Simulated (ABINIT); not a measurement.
# AgBr (Bromargyrite): G0W0 on several meshes in ABINIT

Wanted: mesh dependence and cost of G0W0 for AgBr (Bromargyrite).

Method: PBE and many-body steps on it, plane waves, in ABINIT 10.8.3.

## 1. Set-up

Symmetry: Fm-3m, No. 225, cubic system. Conventional cell: a = 5.774 Å, b = 5.774 Å, c = 5.774 Å, α = 90.00°, β = 90.00°, γ = 90.00°. Ag has 6 Br at 2.89 Å nearest. Nearest to Br lie 6 Ag at 2.89 Å. Farther neighbours and most contacts between anions are not listed.

As a file:

```cif
data_structure
_symmetry_space_group_name_H-M 'P 1'
_symmetry_Int_Tables_number 1
_cell_length_a 4.0832
_cell_length_b 4.0832
_cell_length_c 4.0832
_cell_angle_alpha 60.000
_cell_angle_beta 60.000
_cell_angle_gamma 60.000
_cell_volume 48.14
loop_
_atom_site_label
_atom_site_type_symbol
_atom_site_fract_x
_atom_site_fract_y
_atom_site_fract_z
_atom_site_occupancy
Ag1 Ag 0.00000 0.00000 0.00000 1
Br2 Br 0.50000 0.50000 0.50000 1
```

The cell and positions come from the Crystallography Open Database and are kept as given unless a step says otherwise.

## 2. Empty states on the mesh, 6×6×6 mesh, 330 bands

This step: ABINIT 10.8.3; DFT, PBE, plane waves, norm-conserving pseudopotentials.

The sums over transitions need many empty states on a uniform mesh; this step solves for them.

Contents of run.abi:

```
acell 3*1.0 Angstrom
rprim 
  0.000000000000 2.887250000000 2.887250000000
  2.887250000000 0.000000000000 2.887250000000
  2.887250000000 2.887250000000 0.000000000000
ntypat 2
znucl 47 35
natom 2
typat 1 2
xred 
  0.000000000000 0.000000000000 0.000000000000
  0.500000000000 0.500000000000 0.500000000000
pp_dirpath "pseudos"
pseudos "Ag.upf, Br.upf"
ecut 37
ngkpt 6 6 6
nshiftk 1
shiftk 0 0 0
kptopt 1
chksymbreak 0
irdden 1
istwfk *1
nband 330
prtvol 0
optdriver 6
gwr_task "HDIAGO"
paral_kgb 0
occopt 1
indata_prefix "in"
outdata_prefix "out"
tmpdata_prefix "tmp"
```

Launch:

```bash
$ OMP_NUM_THREADS=1 mpirun -n 8 abinit run.abi > log
```

What it wrote:

```text
.Version 10.8.3 of ABINIT. v10.8.2 released Aug 2026.

 Symmetries : space group Fm -3 m (#225); Bravais cF (face-center cubic)
[... echo of the input left out ...]
== DATASET  1 ==================================================================
-   mpi_nproc: 8, omp_nthreads: 1 (-1 if OMP is not activated)

--- !DatasetInfo
iteration_state: {dtset: 1, }
dimensions: {natom: 2, nkpt: 16, mband: 330, nsppol: 1, nspinor: 1, nspden: 1, mpw: 3515, }
cutoff_energies: {ecut:  37.0, pawecutdg:  -1.0, }
[...]
Indirect band gap semiconductor
 Fundamental gap:     0.676 (eV)
   VBM:     4.662 (eV) at k: [ 5.0000E-01,  0.0000E+00,  0.0000E+00]
   CBM:     5.338 (eV) at k: [ 0.0000E+00,  0.0000E+00,  0.0000E+00]
 Direct gap:         2.544 (eV) at k: [ 0.0000E+00,  0.0000E+00,  0.0000E+00]

== END DATASET(S) ==============================================================
================================================================================

 -outvars: echo values of variables after computation  --------
           etotal      0.0000000000E+00
            nband         330
             nkpt          16
          spgroup         225
 [... the other variables as echoed above ...]

 Calculation completed.
```

Wall time 59 s (8 MPI ranks of Arm Neoverse V2, shared host); peak memory 5.8 GiB.

This step gave:

* gap: 0.6764 eV
* k of the valence top: 0.5, 0, 0
* k of the conduction bottom: 0, 0, 0
* least direct gap: 2.544 eV
* k points computed: 16
* lowest point of the top converged band, above the valence top: 186.8742 eV

On this mesh the gap is 0.676 eV.

The density comes from a self-consistent run that is not shown.

## 3. Screening, 6×6×6 mesh, 139 bands, screening to 176.9 eV

The RPA dielectric matrix is built and inverted for each q.

This step: RPA screening on PBE, plane waves, norm-conserving pseudopotentials.

Changes to run.abi since step 2:

```diff
@@ -20,10 +20,11 @@
 chksymbreak 0
-irdden 1
 istwfk *1
-nband 330
-prtvol 0
-optdriver 6
-gwr_task "HDIAGO"
-paral_kgb 0
 occopt 1
+irdwfk 1
+optdriver 3
+nband 139
+ecuteps 6.5
+inclvkb 2
+awtr 1
+symchi 1
 indata_prefix "in"
```

What it wrote:

```text
.Version 10.8.3 of ABINIT. v10.8.2 released Aug 2026.

 Symmetries : space group Fm -3 m (#225); Bravais cF (face-center cubic)
[... echo of the input left out ...]
== DATASET  1 ==================================================================
-   mpi_nproc: 8, omp_nthreads: 1 (-1 if OMP is not activated)

--- !DatasetInfo
iteration_state: {dtset: 1, }
dimensions: {natom: 2, nkpt: 16, mband: 139, nsppol: 1, nspinor: 1, nspden: 1, mpw: 3515, }
cutoff_energies: {ecut:  37.0, pawecutdg:  -1.0, }
electrons: {nelect:   2.60000000E+01, charge:   0.00000000E+00, occopt:   1.00000000E+00, tsmear:   1.00000000E-02, }

 SCREENING: Calculation of the susceptibility and dielectric matrices

 Based on a program developped by R.W. Godby, V. Olevano, G. Onida, and L. Reining.
 Incorporated in ABINIT by V. Olevano, G.-M. Rignanese, and M. Torrent.
.Using double precision arithmetic ; gwpc =  8

[... cell and pseudopotentials left out ...]
--------------------------------------------------------------------------------

 ==== K-mesh for the wavefunctions ====
 Number of points in the irreducible wedge :    16
[... list of points left out ...]
 Together with 48 symmetry operations and time-reversal symmetry
 yields   216 points in the full Brillouin Zone.

 ==== Q-mesh for the screening function ====
 Number of points in the irreducible wedge :    16
[... list of points left out ...]
 Together with 48 symmetry operations and time-reversal symmetry
 yields   216 points in the full Brillouin Zone.

 setmesh: FFT mesh size selected  =    30x   30x   30
          total number of points  =        27000

 vcoul_init : cutoff-mode = AUXILIARY_FUNCTION
 q-points for optical limit:   1
     1)      0.000010    0.000020    0.000030

- screening: taking advantage of time-reversal symmetry
- Maximum band index for partially occupied states nbvw = 13
- Remaining bands to be divided among processors   nbcw = 126
- Number of bands treated by each node ~15

 Number of electrons calculated from density =   26.0000; Expected =   26.0000
 average of density, n =  0.080038
 r_s =    1.4395
 omega_plasma =   27.2899 [eV]

 calculating chi0 at frequencies [eV] :
  1    0.000000E+00    0.000000E+00
  2    0.000000E+00    2.728993E+01

--------------------------------------------------------------------------------
  q-point number  1        q = ( 0.000000, 0.000000, 0.000000) [r.l.u.]
--------------------------------------------------------------------------------
[... chi0 elements left out ...]
 For q-point:  0.000010 0.000020 0.000030
  dielectric constant =   5.9615
  dielectric constant without local fields =   6.4946

  Average fulfillment of the sum rule on Im[epsilon] for q-point    1 :     75.10  [%]
[... wings left out ...]
  q-point number  2        q = ( 0.166667, 0.000000, 0.000000) [r.l.u.]
--------------------------------------------------------------------------------
[... chi0 elements left out ...]
  Average fulfillment of the sum rule on Im[epsilon] for q-point    2 :     89.02  [%]

 [... 14 further q-points ...]
```

It took 2 min on 8 MPI ranks; peak memory 2.7 GiB; 16 min of CPU time.

This step gave:

```yaml
eps_infinity_with_local_fields_on_this_mesh_along_the_program_s_q_direction: 5.962
the_same_without_local_fields: 6.495
plasma_frequency: 27.29 eV
plane_waves_in_the_screening_matrix: 259
```

Local fields lower ε∞ by 8 %.

## 4. 6×6×6

The self-energy is evaluated for the states that the input lists, and the levels follow from it, in one-shot runs by the linearised quasiparticle equation.

This step: G0W0 on PBE, plane waves, norm-conserving pseudopotentials.

Changes to run.abi since step 3:

```diff
@@ -23,8 +23,17 @@
 irdwfk 1
-optdriver 3
+optdriver 4
 nband 139
+gwcalctyp 0
+ecutsigx 37
+symsigma 1
+nkptgw 2
+kptgw 
+  0.5000000000 0.0000000000 0.0000000000
+  0.0000000000 0.0000000000 0.0000000000
+bdgw 
+  12 15
+  11 17
 ecuteps 6.5
-inclvkb 2
-awtr 1
-symchi 1
+irdscr 1
+ppmodel 1
 indata_prefix "in"
```

What it wrote:

```text
.Version 10.8.3 of ABINIT. v10.8.2 released Aug 2026.

 Symmetries : space group Fm -3 m (#225); Bravais cF (face-center cubic)
[... echo of the input left out ...]
== DATASET  1 ==================================================================
-   mpi_nproc: 8, omp_nthreads: 1 (-1 if OMP is not activated)

--- !DatasetInfo
iteration_state: {dtset: 1, }
dimensions: {natom: 2, nkpt: 16, mband: 139, nsppol: 1, nspinor: 1, nspden: 1, mpw: 3515, }
cutoff_energies: {ecut:  37.0, pawecutdg:  -1.0, }
electrons: {nelect:   2.60000000E+01, charge:   0.00000000E+00, occopt:   1.00000000E+00, tsmear:   1.00000000E-02, }

 SIGMA: Calculation of the GW corrections

 Based on a program developped by R.W. Godby, V. Olevano, G. Onida, and L. Reining.
 Incorporated in ABINIT by V. Olevano, G.-M. Rignanese, and M. Torrent.
.Using double precision arithmetic ; gwpc =  8

[... cell and pseudopotentials left out ...]
--------------------------------------------------------------------------------

 ==== K-mesh for the wavefunctions ====
 Number of points in the irreducible wedge :    16
[... list of points left out ...]
 Together with 48 symmetry operations and time-reversal symmetry
 yields   216 points in the full Brillouin Zone.

 ==== Q-mesh for screening function ====
 Number of points in the irreducible wedge :    16
[... list of points left out ...]
 Together with 48 symmetry operations and time-reversal symmetry
 yields   216 points in the full Brillouin Zone.

 vcoul_init : cutoff-mode = AUXILIARY_FUNCTION
 q-points for optical limit:   1
     1)      0.000010    0.000020    0.000030
 setmesh: FFT mesh size selected  =    45x   45x   45
          total number of points  =        91125

 Number of electrons calculated from density =   26.0000; Expected =   26.0000
 average of density, n =  0.080038
 r_s =    1.4395
 omega_plasma =   27.2899 [eV]

 === KS Band Gaps ===
  >>>> For spin  1
   Minimum direct gap =   2.5442 [eV], located at k-point      :   0.0000  0.0000  0.0000
   Fundamental gap    =   0.6764 [eV], Top of valence bands at :   0.5000  0.0000  0.0000
                                       Bottom of conduction at :   0.0000  0.0000  0.0000
 SIGMA fundamental parameters:
 PLASMON POLE MODEL  1
 number of plane-waves for SigmaX                 3479
 number of plane-waves for SigmaC and W            259
 number of plane-waves for wavefunctions          3479
 number of bands                                   139
 number of independent spin polarizations            1
 number of spinorial components                      1
 number of k-points in IBZ                          16
 number of q-points in IBZ                          16
 number of symmetry operations                      48
 number of k-points in BZ                          216
 number of q-points in BZ                          216
 number of frequencies for dSigma/dE                 9
 frequency step for dSigma/dE [eV]                0.25
 number of omega for Sigma on real axis              0
 max omega for Sigma on real axis  [eV]           0.00
 zcut for avoiding poles [eV]                     0.10

 EPSILON^-1 parameters (SCR file):
 dimension of the eps^-1 matrix on file            259
 dimension of the eps^-1 matrix used               259
 number of plane-waves for wavefunctions          3479
 number of bands                                   139
 number of q-points in IBZ                          16
 number of frequencies                               2
 number of real frequencies                          1
 number of imag frequencies                          1

 matrix elements of self-energy operator (all in [eV])

 Perturbative Calculation

--- !SelfEnergy_ee
iteration_state: {dtset: 1, }
kpoint     : [   0.500,    0.000,    0.000, ]
spin       : 1
KS_gap     :    3.789
QP_gap     :    4.620
Delta_QP_KS:    0.830
data: !SigmaeeData |
     Band     E0 <VxcDFT>   SigX SigC(E0)      Z dSigC/dE  Sig(E)    E-E0       E
       12   4.662 -19.753 -24.007   3.307   0.797  -0.255 -20.507  -0.755   3.907
       13   4.662 -19.753 -24.007   3.307   0.797  -0.255 -20.507  -0.755   3.907
       14   8.451  -8.739  -4.786  -3.862   0.833  -0.201  -8.663   0.075   8.527
       15  11.151 -13.265  -7.277  -5.105   0.796  -0.256 -12.562   0.703  11.854

--- !SelfEnergy_ee
iteration_state: {dtset: 1, }
kpoint     : [   0.000,    0.000,    0.000, ]
spin       : 1
KS_gap     :    2.544
QP_gap     :    3.714
Delta_QP_KS:    1.170
data: !SigmaeeData |
     Band     E0 <VxcDFT>   SigX SigC(E0)      Z dSigC/dE  Sig(E)    E-E0       E
       11   2.794 -13.184 -16.650   2.268   0.796  -0.256 -14.138  -0.954   1.840
       12   2.794 -13.184 -16.650   2.268   0.796  -0.256 -14.138  -0.954   1.840
       13   2.794 -13.184 -16.650   2.268   0.796  -0.256 -14.138  -0.954   1.840
       14   5.338 -10.527  -6.644  -3.621   0.827  -0.210 -10.310   0.216   5.555
       15  14.594 -11.302  -6.464  -4.345   0.819  -0.222 -10.899   0.403  14.997
       16  14.594 -11.302  -6.464  -4.345   0.819  -0.222 -10.899   0.403  14.997
       17  14.594 -11.302  -6.464  -4.345   0.819  -0.222 -10.899   0.403  14.997

== END DATASET(S) ==============================================================
================================================================================

 -outvars: echo values of variables after computation  --------
           etotal      0.0000000000E+00
            nband         139
             nkpt          16
          spgroup         225
 [... the other variables as echoed above ...]

 Calculation completed.
```

The job ended after 15 s (8 MPI ranks; peak memory 2.6 GiB).

Numbers from this step:

```yaml
g0w0_gap_on_the_points_computed: 1.648 eV
starting_gap_on_the_mesh: 0.6764 eV
k_of_the_valence_top: 0.5, 0, 0
k_of_the_conduction_bottom: 0, 0, 0
z_at_the_valence_top: 0.797
z_at_the_conduction_bottom: 0.827
least_direct_g0w0_gap_on_the_computed_points: 3.715 eV
```

The gap on the mesh goes from 0.68 eV to 1.65 eV, a correction of +0.97 eV.

## 5. Empty states on the mesh, 4×4×4 mesh, 147 bands

This step: DFT, PBE, plane waves, norm-conserving pseudopotentials.

Changes to run.abi since step 4:

```diff
@@ -15,3 +15,3 @@
 ecut 37
-ngkpt 6 6 6
+ngkpt 4 4 4
 nshiftk 1
@@ -20,20 +20,10 @@
 chksymbreak 0
+irdden 1
 istwfk *1
+nband 147
+prtvol 0
+optdriver 6
+gwr_task "HDIAGO"
+paral_kgb 0
 occopt 1
-irdwfk 1
-optdriver 4
-nband 139
-gwcalctyp 0
-ecutsigx 37
-symsigma 1
-nkptgw 2
-kptgw 
-  0.5000000000 0.0000000000 0.0000000000
-  0.0000000000 0.0000000000 0.0000000000
-bdgw 
-  12 15
-  11 17
-ecuteps 6.5
-irdscr 1
-ppmodel 1
 indata_prefix "in"
```

What it wrote:

```text
[banner, memory and clock lines left out]
.Version 10.8.3 of ABINIT. v10.8.2 released Aug 2026.

 Symmetries : space group Fm -3 m (#225); Bravais cF (face-center cubic)
[... echo of the input left out ...]
== DATASET  1 ==================================================================
-   mpi_nproc: 8, omp_nthreads: 1 (-1 if OMP is not activated)

--- !DatasetInfo
iteration_state: {dtset: 1, }
dimensions: {natom: 2, nkpt: 8, mband: 147, nsppol: 1, nspinor: 1, nspden: 1, mpw: 3512, }
cutoff_energies: {ecut:  37.0, pawecutdg:  -1.0, }
[...]
Integrated=    2.6000E+01

 === KS gaps after direct diagonalization ===
 Indirect band gap semiconductor
 Fundamental gap:     0.676 (eV)
   VBM:     4.662 (eV) at k: [ 5.0000E-01,  0.0000E+00,  0.0000E+00]
   CBM:     5.338 (eV) at k: [ 0.0000E+00,  0.0000E+00,  0.0000E+00]
 Direct gap:         2.544 (eV) at k: [ 0.0000E+00,  0.0000E+00,  0.0000E+00]

== END DATASET(S) ==============================================================

 -outvars: echo values of variables after computation  --------
           etotal      0.0000000000E+00
            nband         147
             nkpt           8
          spgroup         225
 [... the other variables as echoed above ...]

 Calculation completed.
```

It took 29 s on 8 MPI ranks; peak memory 5.7 GiB.

Numbers from this step:

* gap: 0.6764 eV
* k of the valence top: 0.5, 0, 0
* k of the conduction bottom: 0, 0, 0
* least direct gap: 2.544 eV
* k points computed: 8
* lowest point of the top converged band, above the valence top: 100.2727 eV

On this mesh the gap is 0.676 eV.

## 6. Screening, 4×4×4 mesh, 139 bands, screening to 176.9 eV

This step: RPA screening on PBE, plane waves, norm-conserving pseudopotentials.

Changes to run.abi since step 5:

```diff
@@ -20,10 +20,11 @@
 chksymbreak 0
-irdden 1
 istwfk *1
-nband 147
-prtvol 0
-optdriver 6
-gwr_task "HDIAGO"
-paral_kgb 0
 occopt 1
+irdwfk 1
+optdriver 3
+nband 139
+ecuteps 6.5
+inclvkb 2
+awtr 1
+symchi 1
 indata_prefix "in"
```

What it wrote:

```text
.Version 10.8.3 of ABINIT. v10.8.2 released Aug 2026.

 Symmetries : space group Fm -3 m (#225); Bravais cF (face-center cubic)
[... echo of the input left out ...]
== DATASET  1 ==================================================================
-   mpi_nproc: 8, omp_nthreads: 1 (-1 if OMP is not activated)

--- !DatasetInfo
iteration_state: {dtset: 1, }
dimensions: {natom: 2, nkpt: 8, mband: 139, nsppol: 1, nspinor: 1, nspden: 1, mpw: 3512, }
cutoff_energies: {ecut:  37.0, pawecutdg:  -1.0, }
electrons: {nelect:   2.60000000E+01, charge:   0.00000000E+00, occopt:   1.00000000E+00, tsmear:   1.00000000E-02, }

 SCREENING: Calculation of the susceptibility and dielectric matrices

 Based on a program developped by R.W. Godby, V. Olevano, G. Onida, and L. Reining.
 Incorporated in ABINIT by V. Olevano, G.-M. Rignanese, and M. Torrent.
.Using double precision arithmetic ; gwpc =  8

[... cell and pseudopotentials left out ...]
--------------------------------------------------------------------------------

 ==== K-mesh for the wavefunctions ====
 Number of points in the irreducible wedge :     8
[... list of points left out ...]
 Together with 48 symmetry operations and time-reversal symmetry
 yields    64 points in the full Brillouin Zone.

 ==== Q-mesh for the screening function ====
 Number of points in the irreducible wedge :     8
[... list of points left out ...]
 Together with 48 symmetry operations and time-reversal symmetry
 yields    64 points in the full Brillouin Zone.

 setmesh: FFT mesh size selected  =    30x   30x   30
          total number of points  =        27000

 vcoul_init : cutoff-mode = AUXILIARY_FUNCTION
 q-points for optical limit:   1
     1)      0.000010    0.000020    0.000030

- screening: taking advantage of time-reversal symmetry
- Maximum band index for partially occupied states nbvw = 13
- Remaining bands to be divided among processors   nbcw = 126
- Number of bands treated by each node ~15

 Number of electrons calculated from density =   26.0000; Expected =   26.0000
 average of density, n =  0.080038
 r_s =    1.4395
 omega_plasma =   27.2899 [eV]

 calculating chi0 at frequencies [eV] :
  1    0.000000E+00    0.000000E+00
  2    0.000000E+00    2.728993E+01

--------------------------------------------------------------------------------
  q-point number  1        q = ( 0.000000, 0.000000, 0.000000) [r.l.u.]
--------------------------------------------------------------------------------
[... chi0 elements left out ...]
 For q-point:  0.000010 0.000020 0.000030
  dielectric constant =   6.7221
  dielectric constant without local fields =   7.2729

  Average fulfillment of the sum rule on Im[epsilon] for q-point    1 :     75.02  [%]
[... wings left out ...]
  q-point number  2        q = ( 0.250000, 0.000000, 0.000000) [r.l.u.]
--------------------------------------------------------------------------------
[... chi0 elements left out ...]
  Average fulfillment of the sum rule on Im[epsilon] for q-point    2 :     85.93  [%]

 [... 6 further q-points ...]
```

Wall time 19 s (8 MPI ranks); peak memory 1.6 GiB; 2.5 min of CPU time.

This step gave:

| Item | Value |
| --- | --- |
| ε∞ with local fields, on this mesh, along the program's q direction | 6.722 |
| the same without local fields | 7.273 |
| plasma frequency | 27.29 eV |
| plane waves in the screening matrix | 259 |

(Continued in part 2 of 2.)

[Paths, hosts, dates, memory and timing lines, banners, echoed tables and standing remarks are left out of the program output.]

[Logs are printed without paths, hosts, clocks, repeated set-up lines and the standing remarks that a program may print on its own settings, such as how far it seeks lower states.]

[Runs of the session that timed out or met a known fault of the program may be left out.]

[Hosts, paths, dates, database ids (printed as entryN), source tags and the programs' standing remarks are cut or masked in the printed files.]

[G0W0 gaps are taken among the corrected bands and points alone; a level outside them can change the order at an edge.]

[Where the unnamed code stands beside ABINIT at settings called matched, ABINIT's density can come from a denser mesh and the files from another edition; pairs whose starting gaps differed by over 0.03 eV were left out, so agreement reads better than it is.]
